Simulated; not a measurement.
# Screened interactions in LiMnO2 (C2/m), part 2 of 3

How strongly is the local Coulomb interaction screened in LiMnO2 (C2/m)?

Non-magnetic LDA, then constrained RPA, plane waves, PAW.

So far: Set-up; LDA bands and orbital weights.

**3. Constrained RPA: Mn t2g, bands v2 to c1, 8×8×4 mesh, medium accuracy**

Constrained RPA screens the interaction with every transition except those inside the target bands, which a later many-body model would treat itself.

This step: constrained RPA on LDA, plane waves, PAW.

Input file input.yaml:

```yaml
crystal:
  lattice:
    - [1.95366162, -0.03321969, -2.35719492]
    - [-0.03321969, 1.95366162, -2.35719492]
    - [2.10909034, 2.10909034, 4.45078854]
  atoms:
    - { symbol: Li, position: [0.5, 0.5, 0.5] }
    - { symbol: Mn, position: [0.0, 0.0, 0.0] }
    - { symbol: O, position: [0.72637246, 0.72637246, 0.23376538] }
    - { symbol: O, position: [0.27362754, 0.27362754, 0.76623462] }
kpoints:
  mp_grid: { grid: [8, 8, 8] }
hamiltonian:
  xc: lda
scf:
  occupations: { method: gaussian, width: 0.08 }
  n_extra_bands: 19
  max_iter: 150
  lower_state_search: "off"
output:
  crpa:
    kmesh: [8, 8, 4]
    target_bands: [v2, c1]
    projections: [{ species: Mn, l: d, shell: 3, orbitals: [dxz, dyz, dxy] }]
  local_orbitals:
    kmesh: [8, 8, 4]
    orbitals: [{ species: Mn, l: d, shell: 3, orbitals: [dxz, dyz, dxy] }]
    window: { bands: [v2, c1] }
    seedname: lo
```

On the command line:

```bash
> dft run input.yaml --threads 8 --pin off --max-ram 14745MiB --backend cpu --events-out ev --progress --plain --runs-dir out
```

Numbers of over 12 decimals in the logs are rounded to 6 here.

The program printed:

```text
[...]
Crystal: 4 atoms, lattice volume = 36.739 Å³
Basis set: ecut = 420 eV, 715 PW (Γ)
Bands: 34, of which v1, the nominal top of the filled ones, is band 15 counted from 1 (14 counted from 0)
Symmetry: 4 space group operations
[...]
k-points: 150 of 512
[...]
SCF iter   1: F=—  HF=-5154.505711 eV  |F-HF|=—  |Δ(HF+E_count)|=         —  Δρ=3.31e-2  dr2=2.76e-1  ethr=1.77e-3  ⟨swp⟩=5.1  Hψ=21012  notcnv=0  defer=665
[...]
SCF iter  10: F=-5154.450683 eV  HF=-5154.450683 eV  |F-HF|=2.84e-8  |Δ(HF+E_count)|=   4.90e-8  Δρ=1.33e-5  dr2=3.85e-8  ethr=3.33e-10  ⟨swp⟩=7.4  Hψ=20693  notcnv=0
SCF 1 converged in 10 iterations: F = -5154.450683 eV  dr2 = 3.85e-8
[...]
NSCF: frozen V_eff on 80 k-points
[...]
cRPA screening: q 1/256
cRPA screening: q 2/256
cRPA screening: q 4/256 (q-point 3)
cRPA screening: q 5/256
cRPA screening: q 9/256 (q-point 6)
cRPA screening: q 13/256 (q-point 7)
cRPA screening: q 17/256 (q-point 8)
cRPA screening: q 21/256 (q-point 9)
cRPA screening: q 25/256 (q-point 10)
cRPA screening: q 29/256 (q-point 11)
cRPA screening: q 33/256 (q-point 12)
cRPA screening: q 37/256 (q-point 13)
cRPA screening: q 41/256 (q-point 14)
cRPA screening: q 45/256 (q-point 15)
cRPA screening: q 49/256 (q-point 16)
cRPA screening: q 53/256 (q-point 17)
cRPA screening: q 55/256 (q-point 18)
cRPA screening: q 59/256 (q-point 19)
cRPA screening: q 61/256 (q-point 37)
cRPA screening: q 63/256 (q-point 38)
cRPA screening: q 65/256 (q-point 39)
cRPA screening: q 67/256 (q-point 40)
cRPA screening: q 69/256 (q-point 41)
cRPA screening: q 73/256 (q-point 42)
cRPA screening: q 77/256 (q-point 43)
cRPA screening: q 81/256 (q-point 44)
cRPA screening: q 85/256 (q-point 45)
[...]
cRPA screening: q 237/256 (q-point 115)
cRPA screening: q 241/256 (q-point 116)
cRPA screening: q 245/256 (q-point 117)
cRPA screening: q 247/256 (q-point 118)
cRPA screening: q 251/256 (q-point 119)
cRPA screening: q 253/256 (q-point 145)
cRPA screening: q 254/256 (q-point 146)
cRPA screening: q 256/256 (q-point 147)
SCF converged after 10 iterations
Free energy (F): -5154.450683 eV
[...]
Internal energy: -5154.424156 eV  (E = F + TS)
E sigma→0 (E₀):  -5154.437419 eV
Entropy (-TS):   -0.026527 eV (-6.632 meV/atom)
Fermi energy:    9.752756 eV
[...]
--- Band table (eV; the first three rows and the last of 150) ---
  k-point 0: bands = [... 11 lower, 6.8642, 6.9213, 8.7856, 9.0374, 9.6189, 10.3974, 12.1921, 14.0775, ... 15 higher]
  k-point 1: bands = [... 11 lower, 6.8561, 6.8716, 8.8056, 9.0380, 9.6148, 10.4200, 12.1901, 14.2158, ... 15 higher]
  k-point 2: bands = [... 11 lower, 6.8251, 6.8364, 8.8373, 9.0392, 9.5982, 10.4710, 12.1859, 14.5735, ... 15 higher]
  k-point 149: bands = [... 11 lower, 5.9507, 6.3760, 8.9223, 9.6838, 10.0373, 10.8004, 12.0656, 17.4188, ... 15 higher]
--- cRPA (band scheme, projected local orbitals): target bands 14..16 (1-based), 3 Wannier function(s), 8×8×4 mesh, 32 bands' worth read of 37 solved, ecut_chi 136.0 eV, v(q+G=0) probe_charge, pair densities all_electron ---
  χ-basis size per q: N_G = 126..140
  window electrons = 4.0000, filled by tetrahedron_uncorrected; constrained ε̄⁻¹(q = 0, 0) head = 0.088419; min gauge Gram eig = 0.4995
  Kanamori averages over each shell's own Wannier functions (sites counted from 0, functions from 1):
    Site 1, 3D, 3 of 5 d orbitals (Wannier functions 1, 2, 3; wannier90's mr 2, 3, 5):
      screened: U = 1.8034 eV, U' = 0.9935 eV, J = 0.3827 eV
      screened, to within: U = 1.9e-3 eV, U' = 1.9e-3 eV, J = 5.4e-4 eV
      bare: V = 17.1718 eV, V' = 15.8944 eV, J = 0.5919 eV
  Hermiticity witness max|P − P†| over intra, direct and exchange elements: 5.33e-15 eV (screened), 3.10e-24 eV (bare)
  Reality witness max|Im| over intra, direct and exchange elements: 2.35e-19 eV (screened), 2.48e-19 eV (bare)
```

Run time: 6.9 min. Hardware: 8 threads of Arm Neoverse V2, shared host; peak memory 0.61 GiB.

Numbers from this step:

```
U                                                 : 1.803 eV
U prime (inter-orbital)                           : 0.9935 eV
J                                                 : 0.3827 eV
bare V                                            : 17.17 eV
bare J                                            : 0.5919 eV
stated bound on U                                 : 0.001834 eV
U over bare V                                     : 0.1050
electrons in the window                           : 4.000
head of the constrained inverse dielectric matrix : 0.08842
least eigenvalue of the projection's overlap      : 0.4995
target functions                                  : 3
bands in the sums                                 : 32
r.m.s. miss of the model bands                    : 0.005160 eV
width of the target bands                         : 1.600 eV
weight of the projected orbitals in the window    : 0.8767
```

On the Mn t2g shell, screening brings the on-site interaction from 17.2 eV down to U = 1.80 eV.

Kanamori averages over each shell's functions. Crpa shells, by row:

```
site  element  shell  orbitals  U (eV)  U' (eV)  J (eV)  bare V (eV)  bare V' (eV)  bare J (eV)  bound on U (eV)
   2       Mn     3D         3   1.803   0.9935  0.3827        17.17         15.89       0.5919         0.001834
```

Density-density elements U_iijj, eV. U matrix, by row:

```
orbital  Mn2 dxz  Mn2 dyz  Mn2 dxy
Mn2 dxz    1.815    0.969    1.006
Mn2 dyz    0.969    1.815    1.006
Mn2 dxy    1.006    1.006     1.78
```

Exchange elements U_ijji, eV. J matrix, by row:

```
orbital  Mn2 dxz  Mn2 dyz  Mn2 dxy
Mn2 dxz        -    0.397    0.376
Mn2 dyz    0.397        -    0.376
Mn2 dxy    0.376    0.376        -
```

Projected local orbitals of the target window. The electronic bands at the labelled points (eV, zero at the Fermi level; # counts the bands kept):

```
     point     #1     #2     #3
         Γ  -0.97  -0.72  -0.13
   halfway  -0.62  -0.05   0.08
         C  -0.51  -0.01   0.00
jump to C2  -0.51  -0.01   0.00
   halfway  -0.52  -0.09   0.09
        Y2  -1.08  -0.07   0.26
   halfway  -0.77  -0.33   0.17
         Γ  -0.97  -0.72  -0.13
   halfway  -0.77  -0.32   0.23
        M2  -0.83  -0.07   0.28
   halfway  -0.27   0.05   0.06
         D  -0.72   0.05   0.16
jump to D2  -0.72   0.05   0.16
   halfway  -0.68  -0.27   0.18
         A  -0.89  -0.71  -0.19
   halfway  -0.92  -0.71  -0.15
         Γ  -0.97  -0.72  -0.13
jump to L2  -1.27  -0.12   0.19
   halfway  -0.77  -0.08  -0.02
         Γ  -0.97  -0.72  -0.13
   halfway  -0.72  -0.04   0.03
        V2  -1.05  -0.12   0.21
```

The same for Kohn-Sham, solved directly:

```
point     #1     #2     #3
    Γ  -0.97  -0.72  -0.13
    C  -0.50   0.00   0.00
   C2  -0.50   0.00   0.00
   Y2  -1.08  -0.07   0.26
    Γ  -0.97  -0.72  -0.13
   M2  -0.83  -0.07   0.28
    D  -0.72   0.05   0.15
   D2  -0.72   0.05   0.15
    A  -0.89  -0.71  -0.19
    Γ  -0.97  -0.72  -0.13
   L2  -1.27  -0.12   0.19
    Γ  -0.97  -0.72  -0.13
   V2  -1.05  -0.12   0.21
```

The first set of electronic bands as a text plot (rows in eV; labels by their first letter):

```
    0.3 |           ***        *****                           *
    0.2 |          *   **           *      **      *            *
    0.1 |     **         **           *** *                   *
    0.1 |    *  *             *      *** *          **       *
    0.0 |   * ****           *      *   **            *     *
   -0.1 | ** *    ****     *      **         *       ****  * ***
   -0.1 |*            **    *    *        *   * *****    ** *   *
   -0.2 |   *                                  *
   -0.3 |                       *    *     *
   -0.3 |  *      *     *      *      *
   -0.4 |        *                          *          *
   -0.5 |                *
   -0.5 | ***             *   *     *
   -0.6 |    *                         *    **          *  *
   -0.7 |*      *  *         *             *  *          ** *
   -0.7 | *              * **                * ****    *     *
   -0.8 |     **        * *   **** *      *           * *  *  *
   -0.9 |*                   *    *     *     *      *
   -0.9 |              *   *             *     ***       **
   -1.0 |           * *     *                     * *          *
   -1.0 |                                                       *
   -1.1 |            *
   -1.2 |
   -1.2 |                                          *
         Γ      C|C  Y      Γ     M   D|D      A Γ|L     Γ      V
```

Onsite levels, by row:

```
orbital  level less Fermi level (eV)
Mn2 dxz                      -0.2882
Mn2 dyz                      -0.2882
Mn2 dxy                      -0.2007
```

Largest distinct elements between sites. Hoppings, by row:

```
   from       to      cell  distance (Å)   t (eV)
Mn2 dxy  Mn2 dxy    1 -1 0          2.81  -0.1963
Mn2 dyz  Mn2 dyz    0 -1 0         3.062  -0.1858
Mn2 dxz  Mn2 dyz    -1 1 0          2.81   0.1548
Mn2 dxy  Mn2 dxy    2 -2 0          5.62  -0.0886
Mn2 dyz  Mn2 dyz    -1 1 0          2.81   0.0838
Mn2 dxy  Mn2 dxz    0 -1 0         3.062   0.0641
Mn2 dxz  Mn2 dxz     0 1 0         3.062   0.0501
Mn2 dyz  Mn2 dyz    0 -2 0         6.123  -0.0474
Mn2 dyz  Mn2 dxz     1 1 0         5.441  -0.0401
Mn2 dxy  Mn2 dxy    0 -1 0         3.062   0.0293
Mn2 dxy  Mn2 dxy  -1 -1 -1         5.705  -0.0288
Mn2 dxz  Mn2 dyz    2 -2 0          5.62  -0.0209
```

**4. Constrained RPA: Mn d, bands v2 to c3, 8×8×4 mesh, medium accuracy**

input.yaml, the sections that differ from step 3:

```yaml
output:
  crpa:
    kmesh: [8, 8, 4]
    target_bands: [v2, c3]
    projections: [{ species: Mn, l: d, shell: 3 }]
  local_orbitals:
    kmesh: [8, 8, 4]
    orbitals: [{ species: Mn, l: d, shell: 3 }]
    window: { bands: [v2, c3] }
    seedname: lo
# crystal, kpoints, hamiltonian, scf: as in step 3
```

The program printed:

```text
[...]
Crystal: 4 atoms, lattice volume = 36.739 Å³
Basis set: ecut = 420 eV, 715 PW (Γ)
Bands: 34, of which v1, the nominal top of the filled ones, is band 15 counted from 1 (14 counted from 0)
Symmetry: 4 space group operations
[...]
k-points: 150 of 512
[...]
SCF iter   1: F=—  HF=-5154.505711 eV  |F-HF|=—  |Δ(HF+E_count)|=         —  Δρ=3.31e-2  dr2=2.76e-1  ethr=1.77e-3  ⟨swp⟩=5.1  Hψ=21012  notcnv=0  defer=665
[...]
SCF iter  10: F=-5154.450683 eV  HF=-5154.450683 eV  |F-HF|=2.84e-8  |Δ(HF+E_count)|=   4.90e-8  Δρ=1.33e-5  dr2=3.85e-8  ethr=3.33e-10  ⟨swp⟩=7.4  Hψ=20693  notcnv=0
SCF 1 converged in 10 iterations: F = -5154.450683 eV  dr2 = 3.85e-8
[...]
cRPA screening: q 1/256
cRPA screening: q 2/256
cRPA screening: q 4/256 (q-point 3)
cRPA screening: q 5/256
cRPA screening: q 9/256 (q-point 6)
cRPA screening: q 13/256 (q-point 7)
cRPA screening: q 17/256 (q-point 8)
cRPA screening: q 21/256 (q-point 9)
cRPA screening: q 25/256 (q-point 10)
cRPA screening: q 29/256 (q-point 11)
cRPA screening: q 33/256 (q-point 12)
[...]
cRPA screening: q 251/256 (q-point 119)
cRPA screening: q 253/256 (q-point 145)
cRPA screening: q 254/256 (q-point 146)
cRPA screening: q 256/256 (q-point 147)
SCF converged after 10 iterations
Free energy (F): -5154.450683 eV
[...]
Internal energy: -5154.424156 eV  (E = F + TS)
E sigma→0 (E₀):  -5154.437419 eV
Entropy (-TS):   -0.026527 eV (-6.632 meV/atom)
Fermi energy:    9.752756 eV
[...]
--- Band table (eV; the first three rows and the last of 150) ---
  k-point 0: bands = [... 11 lower, 6.8642, 6.9213, 8.7856, 9.0374, 9.6189, 10.3974, 12.1921, 14.0775, ... 15 higher]
  k-point 1: bands = [... 11 lower, 6.8561, 6.8716, 8.8056, 9.0380, 9.6148, 10.4200, 12.1901, 14.2158, ... 15 higher]
  k-point 2: bands = [... 11 lower, 6.8251, 6.8364, 8.8373, 9.0392, 9.5982, 10.4710, 12.1859, 14.5735, ... 15 higher]
  k-point 149: bands = [... 11 lower, 5.9507, 6.3760, 8.9223, 9.6838, 10.0373, 10.8004, 12.0656, 17.4188, ... 15 higher]
[...]
χ-basis size per q: N_G = 126..140
[...]
Site 1, 3D, 5 of 5 d orbitals (Wannier functions 1, 2, 3, 4, 5; wannier90's mr 1, 2, 3, 4, 5):
      screened: U = 4.3606 eV, U' = 3.3965 eV, J = 0.4636 eV
      screened d-shell averages: U_bar = F0 = 3.5893 eV, J_bar = 0.6564 eV
      screened, to within: U = 1.2e-2 eV, U' = 1.2e-2 eV, J = 9.8e-4 eV
      screened d-shell averages, to within: U_bar = 9.6e-3 eV, J_bar = 1.4e-3 eV
      bare: V = 18.3541 eV, V' = 17.0363 eV, J = 0.5916 eV
      bare d-shell averages: V_bar = F0 = 17.2999 eV, J_bar = 0.8551 eV
[...]
```

Run time: 10 min. Hardware: 8 threads; peak memory 0.65 GiB.

This step gave:

* U: 4.361 eV
* U prime (inter-orbital): 3.397 eV
* J: 0.4636 eV
* bare V: 18.35 eV
* bare J: 0.5916 eV
* stated bound on U: 0.01121 eV
* U over bare V: 0.2376
* electrons in the window: 4.000
* head of the constrained inverse dielectric matrix: 0.2337
* least eigenvalue of the projection's overlap: 0.5290
* target functions: 5
* bands in the sums: 36
* r.m.s. miss of the model bands: 0.001829 eV
* width of the target bands: 3.834 eV
* weight of the projected orbitals in the window: 0.7776

On the Mn d shell, screening brings the on-site interaction from 18.4 eV down to U = 4.36 eV.

Kanamori averages over each shell's functions. Crpa shells, by row:

```
site  element  shell  orbitals  U (eV)  U' (eV)  J (eV)  bare V (eV)  bare V' (eV)  bare J (eV)  bound on U (eV)
   2       Mn     3D         5   4.361    3.397  0.4636        18.35         17.04       0.5916          0.01121
```

Density-density elements U_iijj, eV. U matrix, by row:

```
   orbital  Mn2 dz2  Mn2 dxz  Mn2 dyz  Mn2 dx2-y2  Mn2 dxy
   Mn2 dz2    4.092    3.559    3.559       2.992    3.167
   Mn2 dxz    3.559    4.627    3.525       3.286    3.504
   Mn2 dyz    3.559    3.525    4.627       3.286    3.504
Mn2 dx2-y2    2.992    3.286    3.286       3.955    3.583
   Mn2 dxy    3.167    3.504    3.504       3.583    4.502
```

Exchange elements U_ijji, eV. J matrix, by row:

```
   orbital  Mn2 dz2  Mn2 dxz  Mn2 dyz  Mn2 dx2-y2  Mn2 dxy
   Mn2 dz2        -    0.382    0.382       0.495    0.531
   Mn2 dxz    0.382        -    0.531       0.475    0.532
   Mn2 dyz    0.382    0.531        -       0.475    0.532
Mn2 dx2-y2    0.495    0.475    0.475           -    0.302
   Mn2 dxy    0.531    0.532    0.532       0.302        -
```

Projected local orbitals of the target window. The electronic bands at the labelled points (eV, zero at the Fermi level; # counts the bands kept):

```
     point     #1     #2     #3    #4    #5
         Γ  -0.97  -0.72  -0.13  0.64  2.44
   halfway  -0.61  -0.03   0.10  0.28  2.24
         C  -0.50   0.00   0.00  0.81  2.14
jump to C2  -0.50   0.00   0.00  0.81  2.14
   halfway  -0.51  -0.09   0.07  1.08  2.05
        Y2  -1.08  -0.07   0.26  1.25  2.53
   halfway  -0.77  -0.33   0.17  0.72  2.35
         Γ  -0.97  -0.72  -0.13  0.64  2.44
   halfway  -0.77  -0.32   0.23  0.63  2.35
        M2  -0.83  -0.07   0.28  1.05  2.31
   halfway  -0.27   0.05   0.06  1.00  2.08
         D  -0.72   0.05   0.15  0.83  2.15
jump to D2  -0.72   0.05   0.15  0.83  2.15
   halfway  -0.68  -0.27   0.19  0.41  1.78
         A  -0.89  -0.71  -0.19  0.78  2.43
   halfway  -0.92  -0.71  -0.15  0.72  2.43
         Γ  -0.97  -0.72  -0.13  0.64  2.44
jump to L2  -1.27  -0.12   0.19  1.11  2.56
   halfway  -0.77  -0.08  -0.02  0.57  2.03
         Γ  -0.97  -0.72  -0.13  0.64  2.44
   halfway  -0.72  -0.04   0.03  0.50  1.98
        V2  -1.05  -0.12   0.21  0.90  2.16
```

The same for Kohn-Sham, solved directly:

```
point     #1     #2     #3    #4    #5
    Γ  -0.97  -0.72  -0.13  0.64  2.44
    C  -0.50   0.00   0.00  0.82  2.14
   C2  -0.50   0.00   0.00  0.82  2.14
   Y2  -1.08  -0.07   0.26  1.25  2.53
    Γ  -0.97  -0.72  -0.13  0.64  2.44
   M2  -0.83  -0.07   0.28  1.05  2.31
    D  -0.72   0.05   0.15  0.84  2.15
   D2  -0.72   0.05   0.15  0.84  2.15
    A  -0.89  -0.71  -0.19  0.78  2.43
    Γ  -0.97  -0.72  -0.13  0.64  2.44
   L2  -1.27  -0.12   0.19  1.11  2.56
    Γ  -0.97  -0.72  -0.13  0.64  2.44
   V2  -1.05  -0.12   0.21  0.90  2.16
```

The first set of electronic bands as a text plot (rows in eV, shown from -1.3 to 1.8 only; labels by their first letter):

```
    1.7 |                                  *
    1.6 |
    1.5 |
    1.3 |
    1.2 |           ***
    1.1 |          *   *          ***              *
    0.9 |         *              *   **
    0.8 |        *              *      **      *    *          **
    0.7 |      **       *   *  *         *   ** ***  *
    0.6 |**   *          * * **                       ******  *
    0.4 |  *              *               ***               **
    0.3 |   **       *           ***
    0.2 |          ** ****     **   *  ** ***      *          ***
    0.1 |   *****         *   *      *****          **       *
   -0.1 |*** * * ******    * *   ****        *     **************
   -0.2 |   *          *    *   *         *   *****         *
   -0.3 |  *      *     *      *     **    *           *
   -0.4 |        *       *                  *
   -0.6 | ****            *  **     *  *    **          *  *
   -0.7 |**     *  *    *****              * ******   ** ** **
   -0.8 |*    **       *     *******    * *   *      *  *  *  *
   -1.0 |           * *    **            *     **** *    **    *
   -1.1 |            *                                          *
   -1.2 |                                          *
         Γ      C|C  Y      Γ     M   D|D      A Γ|L     Γ      V
```

Onsite levels, by row:

```
   orbital  level less Fermi level (eV)
   Mn2 dz2                       0.5447
   Mn2 dxz                      -0.2158
   Mn2 dyz                      -0.2158
Mn2 dx2-y2                        2.144
   Mn2 dxy                      -0.1094
```

Largest distinct elements between sites. Hoppings, by row:

```
      from          to      cell  distance (Å)   t (eV)
   Mn2 dz2     Mn2 dxy    1 -1 0          2.81    0.199
   Mn2 dxy     Mn2 dxy    1 -1 0          2.81   -0.193
   Mn2 dxz     Mn2 dyz    1 -1 0          2.81   0.1842
   Mn2 dyz     Mn2 dyz    0 -1 0         3.062  -0.1778
   Mn2 dz2     Mn2 dyz    0 -1 0         3.062  -0.1537
Mn2 dx2-y2  Mn2 dx2-y2    -2 2 0          5.62   0.1045
   Mn2 dz2     Mn2 dz2     1 0 0         3.062  -0.0994
Mn2 dx2-y2     Mn2 dxz    -1 0 0         3.062  -0.0949
   Mn2 dyz     Mn2 dyz    -1 1 0          2.81   0.0858
   Mn2 dxz     Mn2 dxz     0 1 0         3.062   0.0634
   Mn2 dxy     Mn2 dxy    2 -2 0          5.62  -0.0472
Mn2 dx2-y2  Mn2 dx2-y2  -1 -1 -1         5.705    0.043
```

[end of part 2 of 3]

[Paths, hosts, dates, memory and timing lines, banners, echoed tables and standing remarks are left out of the program output.]

[Logs are printed without paths, hosts, clocks, repeated set-up lines and the standing remarks that a program may print on its own settings, such as how far it seeks lower states.]

[Runs of the session that timed out or met a known fault of the program may be left out.]

[Hosts, paths, dates, database ids (printed as entryN), source tags and the programs' standing remarks are cut or masked in the printed files.]
